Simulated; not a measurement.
# Charge state +1 of Al_i (6-fold void) in AlH3 (Fd-3m)

One charge state (+1) of a self-interstitial in AlH3 (Fd-3m), run in a cell of 64 host atoms with 1 Al put in.

Program: an electronic-structure code. Level of theory: plane-wave PAW DFT, PBEsol; relaxation and single points of a defect supercell at fixed charge in a uniform background. Results are calculated unless marked as measured.

### 1. The starting structure

The cell holds 65 atoms: 17 Al and 48 H. Cell: a = 9.021 Å, b = 9.021 Å, c = 9.021 Å, α = 90.0°, β = 90.0°, γ = 90.0°. It derives from AlH3 (space group Fd-3m). Nearest the centre at fractional (0.250, 0.250, 0.250): Al65 at 0.00 Å, H50 at 2.74 Å, H63 at 2.74 Å, H54 at 2.74 Å, H41 at 2.74 Å, H45 at 2.74 Å, H59 at 2.74 Å, H25 at 3.23 Å. The cell carries charge +1.

The host's dielectric constants go in as inputs: 3.61 for the electrons alone, 7.73 with the ions, from a response run on this crystal (DFPT, PBEsol) at that run's own cell.

The cell's shortest repeat is 9.0 Å.

### 2. Relaxing the atoms, PBEsol

Random displacements of about 0.05 Å break the site symmetry at the start, so that the relaxation can reach a distorted minimum if there is one. Forces are taken at one point at (¼, ¼, ¼). The cell holds 1 electron fewer than the neutral one, with a uniform background that keeps it neutral on the whole.

Contents of qp1.relax/input.yaml:

```yaml
crystal:
  lattice:
    - [9.02102757, 0.0, 0.0]
    - [0.0, 9.02102757, 0.0]
    - [0.0, 0.0, 9.02102757]
  atoms:
    - { symbol: Al, position: [0.125, 0.375, 0.875] }
    - { symbol: Al, position: [0.125, 0.875, 0.375] }
    - { symbol: Al, position: [0.625, 0.375, 0.375] }
    - { symbol: Al, position: [0.625, 0.875, 0.875] }
    - { symbol: Al, position: [0.375, 0.125, 0.875] }
    - { symbol: Al, position: [0.375, 0.625, 0.375] }
    - { symbol: Al, position: [0.875, 0.125, 0.375] }
    - { symbol: Al, position: [0.875, 0.625, 0.875] }
    - { symbol: Al, position: [0.375, 0.375, 0.625] }
    - { symbol: Al, position: [0.375, 0.875, 0.125] }
    - { symbol: Al, position: [0.875, 0.375, 0.125] }
    - { symbol: Al, position: [0.875, 0.875, 0.625] }
    - { symbol: Al, position: [0.125, 0.125, 0.625] }
    - { symbol: Al, position: [0.125, 0.625, 0.125] }
    - { symbol: Al, position: [0.625, 0.125, 0.125] }
    - { symbol: Al, position: [0.625, 0.625, 0.625] }
    - { symbol: H, position: [0.0, 0.0, 0.30329928] }
    - { symbol: H, position: [0.0, 0.5, 0.80329928] }
    - { symbol: H, position: [0.5, 0.0, 0.80329928] }
    - { symbol: H, position: [0.5, 0.5, 0.30329928] }
    - { symbol: H, position: [0.0, 0.0, 0.69670072] }
    - { symbol: H, position: [0.0, 0.5, 0.19670072] }
    - { symbol: H, position: [0.5, 0.0, 0.19670072] }
    - { symbol: H, position: [0.5, 0.5, 0.69670072] }
    - { symbol: H, position: [0.0, 0.30329928, 0.0] }
    - { symbol: H, position: [0.0, 0.80329928, 0.5] }
    - { symbol: H, position: [0.5, 0.30329928, 0.5] }
    - { symbol: H, position: [0.5, 0.80329928, 0.0] }
    - { symbol: H, position: [0.0, 0.19670072, 0.5] }
    - { symbol: H, position: [0.0, 0.69670072, 0.0] }
    - { symbol: H, position: [0.5, 0.19670072, 0.0] }
    - { symbol: H, position: [0.5, 0.69670072, 0.5] }
    - { symbol: H, position: [0.30329928, 0.0, 0.0] }
    - { symbol: H, position: [0.30329928, 0.5, 0.5] }
    - { symbol: H, position: [0.80329928, 0.0, 0.5] }
    - { symbol: H, position: [0.80329928, 0.5, 0.0] }
    - { symbol: H, position: [0.19670072, 0.0, 0.5] }
    - { symbol: H, position: [0.19670072, 0.5, 0.0] }
    - { symbol: H, position: [0.69670072, 0.0, 0.0] }
    - { symbol: H, position: [0.69670072, 0.5, 0.5] }
    - { symbol: H, position: [0.25, 0.25, 0.94670072] }
    - { symbol: H, position: [0.25, 0.75, 0.44670072] }
    - { symbol: H, position: [0.75, 0.25, 0.44670072] }
    - { symbol: H, position: [0.75, 0.75, 0.94670072] }
    - { symbol: H, position: [0.25, 0.25, 0.55329928] }
    - { symbol: H, position: [0.25, 0.75, 0.05329928] }
    - { symbol: H, position: [0.75, 0.25, 0.05329928] }
    - { symbol: H, position: [0.75, 0.75, 0.55329928] }
    - { symbol: H, position: [0.25, 0.44670072, 0.75] }
    - { symbol: H, position: [0.25, 0.94670072, 0.25] }
    - { symbol: H, position: [0.75, 0.44670072, 0.25] }
    - { symbol: H, position: [0.75, 0.94670072, 0.75] }
    - { symbol: H, position: [0.25, 0.05329928, 0.75] }
    - { symbol: H, position: [0.25, 0.55329928, 0.25] }
    - { symbol: H, position: [0.75, 0.05329928, 0.25] }
    - { symbol: H, position: [0.75, 0.55329928, 0.75] }
    - { symbol: H, position: [0.44670072, 0.25, 0.75] }
    - { symbol: H, position: [0.44670072, 0.75, 0.25] }
    - { symbol: H, position: [0.94670072, 0.25, 0.25] }
    - { symbol: H, position: [0.94670072, 0.75, 0.75] }
    - { symbol: H, position: [0.05329928, 0.25, 0.75] }
    - { symbol: H, position: [0.05329928, 0.75, 0.25] }
    - { symbol: H, position: [0.55329928, 0.25, 0.25] }
    - { symbol: H, position: [0.55329928, 0.75, 0.75] }
    - { symbol: Al, position: [0.25, 0.25, 0.25] }
  host:
    repeats: [1, 1, 1]
    atoms:
      - { symbol: Al, position: [0.125, 0.375, 0.875] }
      - { symbol: Al, position: [0.125, 0.875, 0.375] }
      # ... 62 more atoms of the perfect host
total_charge: 1
basis:
  ecutwfc: 420
  xc_grid: 2
hamiltonian:
  xc: pbesol
kpoints:
  mp_grid: { grid: [1, 1, 1], shift: [0.25, 0.25, 0.25] }
scf:
  occupations: { method: fixed }
  max_iter: 80
output:
  forces: true
  charged_corrections:
    epsilon: 3.61
    static_epsilon: 7.73
    defect_position: [0.25, 0.25, 0.25]
relax:
  f_tol: 0.02
  max_steps: 80
  random_displacement: { amplitude: 0.05, seed: 70 }
checkpoint:
  write: "../qp1.relax.run"
  compress: false
  write_wavefunctions: true
  write_every: 100000
```

On the command line:

```
> dft run input.yaml --threads 4 --pin off --max-ram 7536MiB --backend cpu --events-out ev --progress --plain --runs-dir out
```

Numbers of over 12 decimals in the logs are rounded to 6 here.

Log:

```text
[... repeated set-up lines and file paths are left out, and long positions are rounded to six places ...]
Engine: dft, aarch64-unknown-linux-gnu
Pseudopotentials: kind: paw
Pseudopotential: Al, paw, valence charge 3, recommended cutoff 420 eV (normal), Al.paw
Pseudopotential: H, paw, valence charge 1, recommended cutoff 420 eV (normal), H.paw
Functional definition: PBEsol
  exchange = pbesol_x
  correlation = pbesol_c
Crystal: 65 atoms, lattice volume = 734.122 Å³
Basis set: ecut = 420 eV, 14363 PW (Γ), exchange–correlation on 128×128×128 points (8 copies of the dense FFT grid, shifted against one another)
Bands: 114, of which v1, the nominal top of the filled ones, is band 49 counted from 1 (48 counted from 0)
Symmetry: 1 space group operations
k-points: 1
Non-local potential: Al, projectors of the file, l = 0: 2, l = 1: 2, l = 2: 1
Non-local potential: H, projectors of the file, l = 0: 2, l = 1: 1
PAW form: soft (Blöchl's): semilocal exchange-correlation on the pseudo side does not see the compensation charge
PAW frozen core: Al, regenerated for the run's functional, and the local potential with it (the file was generated under x = pbe(κ = 0.804, μ = 0.219515), c = pbe(β = 0.066725))
PAW one-centre angular grid: Al, 110 points (default); XC on 64 Gauss nodes
PAW one-centre angular grid: H, 110 points (default); XC on 64 Gauss nodes
Initial density: superposition of atomic densities (neutral atoms scaled as one to the charged cell's electrons: chi_scale 0, normalization atom), corrected by the library's trained network
Initial wavefunctions: pseudopotential atomic-orbital guess
Functional: x = pbesol(κ = 0.804, μ = 0.123457), c = pbesol(β = 0.046)
SCF iter   1: F=—  HF=-9667.001305 eV  |F-HF|=—  |Δ(HF+E_count)|=         —  Δρ=6.60e-3  dr2=3.66e-1  ethr=1.77e-3  ⟨swp⟩=6.0  Hψ=389  notcnv=0  defer=62
preconditioner: auto → Resta (q_TF=auto, 1.950 Å⁻¹)  ε∞=2.6  [insulator: Δε(μ)=2.917 eV  Ē_g=10.670 eV  n_scr=80 (ndim 8)  ℏωp=13.6 eV  f_vac=0.129  ε∞_Penn≈2.6  vacuum switching on, ρ_ref=8.3e-3 e/Å³]
SCF iter   2: F=—  HF=-9666.900731 eV  |F-HF|=—  |Δ(HF+E_count)|=   1.01e-1  Δρ=2.90e-3  dr2=7.28e-2  ethr=3.74e-4  ⟨swp⟩=2.0  Hψ=125  notcnv=0  defer=62
SCF iter   3: F=—  HF=-9666.878166 eV  |F-HF|=—  |Δ(HF+E_count)|=   2.26e-2  Δρ=2.95e-4  dr2=8.36e-4  ethr=7.43e-5  ⟨swp⟩=3.0  Hψ=105  notcnv=0  defer=63
SCF iter   4: F=—  HF=-9666.878551 eV  |F-HF|=—  |Δ(HF+E_count)|=   3.85e-4  Δρ=8.08e-5  dr2=8.38e-5  ethr=8.53e-7  ⟨swp⟩=2.0  Hψ=165  notcnv=0  defer=63
iter 5 did not close the SCF: its close was put off for the readings that it lacked (scf_convergence_deferred on its scf_iter line)
SCF iter   5: F=-9666.878543 eV  HF=-9666.878543 eV  |F-HF|=3.65e-8  |Δ(HF+E_count)|=   7.83e-6  Δρ=1.59e-5  dr2=2.55e-6  ethr=8.55e-8  ⟨swp⟩=2.0  Hψ=89  notcnv=0  defer=63
SCF iter   6: F=-9666.878544 eV  HF=-9666.878544 eV  |F-HF|=2.87e-8  |Δ(HF+E_count)|=   8.22e-7  Δρ=3.60e-6  dr2=2.12e-7  ethr=2.60e-9  ⟨swp⟩=2.0  Hψ=255  notcnv=0
SCF 1 converged in 6 iterations: F = -9666.878544 eV  dr2 = 2.12e-7
  greatest PAW one-centre occupation: 0.631 electrons in one spin orbital (limit 2), on the Al atom at site 64 (counted from 0), in its partial waves of l = 0
relax step   1: F+E_penalty+E_count = -9666.87854363 eV  Δ(F+E_penalty+E_count) = +0.000e0 eV  max|allowed force component| = 1.491e0 eV/Å  Δτ_max = 0.0000 Å  (6 SCF iters, dr2 threshold 1.00e-5 eV, accepted)
[... the SCF cycles and remarks between the steps are left out from here to the last step ...]
relax step   2: F+E_penalty+E_count = -9667.58702467 eV  Δ(F+E_penalty+E_count) = -7.085e-1 eV  max|allowed force component| = 3.305e-1 eV/Å  Δτ_max = 0.0983 Å  (4 SCF iters, dr2 threshold 1.00e-4 eV, accepted)
relax step   3: F+E_penalty+E_count = -9667.69171698 eV  Δ(F+E_penalty+E_count) = -1.047e-1 eV  max|allowed force component| = 1.543e-1 eV/Å  Δτ_max = 0.2000 Å  (5 SCF iters, dr2 threshold 6.83e-6 eV, accepted)
relax step   4: F+E_penalty+E_count = -9667.74728731 eV  Δ(F+E_penalty+E_count) = -5.557e-2 eV  max|allowed force component| = 1.926e-1 eV/Å  Δτ_max = 0.2000 Å  (5 SCF iters, dr2 threshold 1.49e-6 eV, accepted)
relax step   5: F+E_penalty+E_count = -9667.79362245 eV  Δ(F+E_penalty+E_count) = -4.634e-2 eV  max|allowed force component| = 2.032e-1 eV/Å  Δτ_max = 0.1953 Å  (5 SCF iters, dr2 threshold 8.09e-6 eV, accepted)
relax step   6: F+E_penalty+E_count = -9667.83397829 eV  Δ(F+E_penalty+E_count) = -4.036e-2 eV  max|allowed force component| = 2.120e-1 eV/Å  Δτ_max = 0.1955 Å  (4 SCF iters, dr2 threshold 4.13e-5 eV, accepted)
relax step   7: F+E_penalty+E_count = -9667.88316404 eV  Δ(F+E_penalty+E_count) = -4.919e-2 eV  max|allowed force component| = 1.682e-1 eV/Å  Δτ_max = 0.2000 Å  (4 SCF iters, dr2 threshold 4.50e-5 eV, accepted)
relax step   8: F+E_penalty+E_count = -9667.93393658 eV  Δ(F+E_penalty+E_count) = -5.077e-2 eV  max|allowed force component| = 1.101e-1 eV/Å  Δτ_max = 0.1963 Å  (5 SCF iters, dr2 threshold 1.78e-5 eV, accepted)
relax step   9: F+E_penalty+E_count = -9667.94165717 eV  Δ(F+E_penalty+E_count) = -7.721e-3 eV  max|allowed force component| = 1.811e-1 eV/Å  Δτ_max = 0.1921 Å  (5 SCF iters, dr2 threshold 5.20e-6 eV, accepted)
relax step  10: F+E_penalty+E_count = -9667.97463536 eV  Δ(F+E_penalty+E_count) = -3.298e-2 eV  max|allowed force component| = 6.966e-2 eV/Å  Δτ_max = 0.1783 Å  (5 SCF iters, dr2 threshold 1.41e-5 eV, accepted)
relax step  11: F+E_penalty+E_count = -9667.98069913 eV  Δ(F+E_penalty+E_count) = -6.064e-3 eV  max|allowed force component| = 7.233e-2 eV/Å  Δτ_max = 0.1902 Å  (6 SCF iters, dr2 threshold 7.18e-7 eV, accepted)
relax step  12: F+E_penalty+E_count = -9667.98401166 eV  Δ(F+E_penalty+E_count) = -3.313e-3 eV  max|allowed force component| = 3.819e-2 eV/Å  Δτ_max = 0.0460 Å  (5 SCF iters, dr2 threshold 7.74e-7 eV, accepted)
relax step  13: F+E_penalty+E_count = -9667.98509694 eV  Δ(F+E_penalty+E_count) = -1.085e-3 eV  max|allowed force component| = 1.015e-2 eV/Å  Δτ_max = 0.0196 Å  (5 SCF iters, dr2 threshold 4.07e-7 eV, accepted)
iter 1 solved again at ethr=2.11e-11 eV; its pass at ethr=3.10e-3 eV (dr2=2.06e-8 eV) is discarded
SCF iter   1: F=—  HF=-9667.984974 eV  |F-HF|=—  |Δ(HF+E_count)|=         —  Δρ=1.30e-6  dr2=2.11e-8  ethr=2.11e-11  ⟨swp⟩=1.0  Hψ=279  notcnv=0  defer=58
SCF iter   2: F=—  HF=-9667.985097 eV  |F-HF|=—  |Δ(HF+E_count)|=   1.23e-4  Δρ=7.04e-7  dr2=6.08e-9  ethr=2.11e-11  ⟨swp⟩=4.0  Hψ=265  notcnv=0
SCF iter   3: F=-9667.985097 eV  HF=-9667.985097 eV  |F-HF|=2.64e-9  |Δ(HF+E_count)|=   7.02e-9  Δρ=3.12e-7  dr2=1.49e-9  ethr=6.20e-12  ⟨swp⟩=1.0  Hψ=207  notcnv=0
SCF 14 converged in 3 iterations: F = -9667.985097 eV  dr2 = 1.49e-9
relax step  14: F+E_penalty+E_count = -9667.98509695 eV  Δ(F+E_penalty+E_count) = -5.624e-9 eV  max|allowed force component| = 1.018e-2 eV/Å  Δτ_max = 0.0000 Å  (3 SCF iters, accepted)
NSCF: frozen V_eff on 1 k-points
the band table was solved once a step of the walk had ended and its energy, with any forces and stress, was formed, with the checks that follow a solve (862 applications of the Hamiltonian). They found nothing against the state; [...]
SCF converged after 3 iterations
Free energy (F): -9667.985097 eV
Harris-Foulkes:  -9667.985097 eV  (|F-HF|=2.64e-9)
Internal energy: -9667.985097 eV  (E = F + TS)
E sigma→0 (E₀):  -9667.985097 eV
Fermi energy:    0.096019 eV
--- Per-component energies (eV) ---
  E_band       = -369.218775
  E_kinetic    = 1055.991740
  E_local      = -1555.858742  (includes V_loc(G=0)·N_el)
  E_nonlocal   = 237.036362
  E_hartree    = 511.207376
  E_xc         = -1086.068428
  E_vxc        = -1038.063479  (∫ρ·V_xc dr)
  E_paw        = -7753.024874  (= ΣΔE_a)
  E_vpaw       = -90.680305  (= ΣTr[D̂ρ^β])
  E_aug_tail   = -0.059228  (compensation charges beyond the density's cutoff)
  E_ewald      = -1077.534667
  E_core_change = 0.325363  (= ΣΔE_core)
  E_smearing   = -0.000000  (= −TS)
  E_closure    = -0.000000  (closes the sum)
  E_deformation_potential = 7.793218  (in the stress; not in F)
  Σ components = -9667.985097   (vs F -9667.985097, Δ=0.00e0)
--- Forces (eV/Å), atoms counted from 1 ---
  atom   1  Al    -0.00392233    -0.00024860    -0.00682438
  atom   2  Al     0.00026902     0.00076701    -0.00205443
  [... 28 atoms left out ...]
  atom  31  H     -0.00069434    -0.00232952     0.00139076
  [... 5 atoms left out ...]
  atom  37  H     -0.00084004     0.00396633     0.00147944
  atom  38  H     -0.00202020     0.00666151     0.00827490
  [... 2 atoms left out ...]
  atom  41  H      0.00595688    -0.00263700     0.00315369
  [... 3 atoms left out ...]
  atom  45  H      0.00013360    -0.00199388    -0.00037539
  [... 4 atoms left out ...]
  atom  50  H     -0.00009126     0.00498423    -0.00010639
  [... 3 atoms left out ...]
  atom  54  H      0.00061130    -0.00068227     0.00177907
  [... 4 atoms left out ...]
  atom  59  H      0.00246512     0.00221212     0.00282176
  [... 3 atoms left out ...]
  atom  63  H     -0.00083927    -0.00260793    -0.00145211
  [... 1 atom left out ...]
  atom  65  Al     0.00410608    -0.00030544     0.00337118
  max |Σ_I F_I| component: 3.01e-5 eV/Å
--- Charged-cell corrections in eV (Makov–Payne, q = +1.000 e, ε = 7.730) ---
  F (periodic)     = -9667.985097  (uncorrected; the corrections below are reported, never added to it)
  E_corr1          = +0.292948  (monopole, q²α_M/2εL)
  F Makov-Payne    = -9667.692149  (F + E_corr1; no measured alignment; for a localised charge, not one spread in a band: unchecked)
  no potential alignment in this run, which stands beside a crystal: run the host's input off dft write-host-input, and read the two finished runs by dft place-levels (neither reads a slab, a wire or a sheet, whose cell leaves a vacuum)
--- Band table (eV) ---
  k-point 0: bands = ["-8.9305", "-8.3655", "-8.1449", "-8.0797", [... 106 left out ...] "9.7422", "9.8698", "9.9616", "9.9987"]
--- Relaxed structure (14 steps of the walk, 14 accepted, 0 SCFs on fresh bases) ---
  F+E_penalty+E_count = -9667.98509695 eV   max|allowed force component| = 1.018e-2 eV/Å
  atoms:
    - { symbol: Al, position: [0.128626, 0.373195, 0.864355] }
    - { symbol: Al, position: [0.124220, 0.877201, 0.375988] }
    [... 28 atoms left out ...]
    - { symbol: H, position: [0.499538, 0.197202, -0.003694] }
    [... 5 atoms left out ...]
    - { symbol: H, position: [0.198780, 0.004398, 0.495372] }
    - { symbol: H, position: [0.199375, 0.479013, 0.018611] }
    [... 2 atoms left out ...]
    - { symbol: H, position: [0.252517, 0.247937, 0.940629] }
    [... 3 atoms left out ...]
    - { symbol: H, position: [0.244224, 0.256018, 0.554728] }
    [... 4 atoms left out ...]
    - { symbol: H, position: [0.244077, 0.945042, 0.244082] }
    [... 3 atoms left out ...]
    - { symbol: H, position: [0.253624, 0.559275, 0.253697] }
    [... 4 atoms left out ...]
    - { symbol: H, position: [0.940537, 0.247887, 0.252620] }
    [... 3 atoms left out ...]
    - { symbol: H, position: [0.554628, 0.255907, 0.244354] }
    [... 1 atom left out ...]
    - { symbol: Al, position: [0.177811, 0.308651, 0.177790] }
```

Run time: 34 s. Hardware: 4 threads of Arm Neoverse V1, shared host; peak memory 0.78 GiB.

The steps of the relaxation:

```
step  energy less that of the first step (eV)  largest force component (eV/Å)
   1                                   0.0000                          1.4914
   2                                  -0.7085                          0.3305
   3                                  -0.8132                          0.1543
   4                                  -0.8687                          0.1926
   5                                  -0.9151                          0.2032
   6                                  -0.9554                          0.2120
   7                                  -1.0046                          0.1682
   8                                  -1.0554                          0.1101
   9                                  -1.0631                          0.1811
  10                                  -1.0961                          0.0697
  11                                  -1.1022                          0.0723
  12                                  -1.1055                          0.0382
  13                                  -1.1066                          0.0101
  14                                  -1.1066                          0.0102
```

The atoms that moved most (Å, from the sites as typed, ahead of the random displacement, the mean shift of all atoms taken out):

| atom | dx | dy | dz | length |
| --- | --- | --- | --- | --- |
| Al65 | -0.649 | 0.528 | -0.649 | 1.059 |
| H38 | 0.027 | -0.190 | 0.170 | 0.256 |
| H22 | 0.168 | -0.189 | 0.026 | 0.254 |
| H25 | 0.175 | -0.025 | 0.175 | 0.248 |
| Al11 | -0.094 | -0.017 | 0.036 | 0.102 |
| Al1 | 0.035 | -0.017 | -0.094 | 0.102 |
| Al14 | 0.040 | 0.070 | 0.040 | 0.090 |
| Al6 | 0.046 | 0.061 | 0.046 | 0.089 |

The largest force component ends at 0.0102 eV/Å, within the tolerance of 0.02 eV/Å. The energy fell by 1.11 eV, counted from the randomly displaced start.

Neighbours of Al65 at the end:

```csv
atom,distance (Å)
H25,2.026
H38,2.112
H22,2.115
H41,2.309
H59,2.310
H54,2.459
Al1,2.921
Al11,2.922
```

(Part 1 of 2 ends here.)

[Logs are printed without paths, hosts, clocks, repeated set-up lines and the standing remarks that a program may print on its own settings, such as how far it seeks lower states.]

[Hosts, paths, dates, database ids (printed as entryN), source tags and the programs' standing remarks are cut or masked in the printed files.]

[A defect's name tells the site on which it was built; relaxed atoms can leave that site.]

[For some hosts the program warned that the k-mesh of the response run may be too coarse for force constants and the static dielectric constant; such warnings are not shown here.]
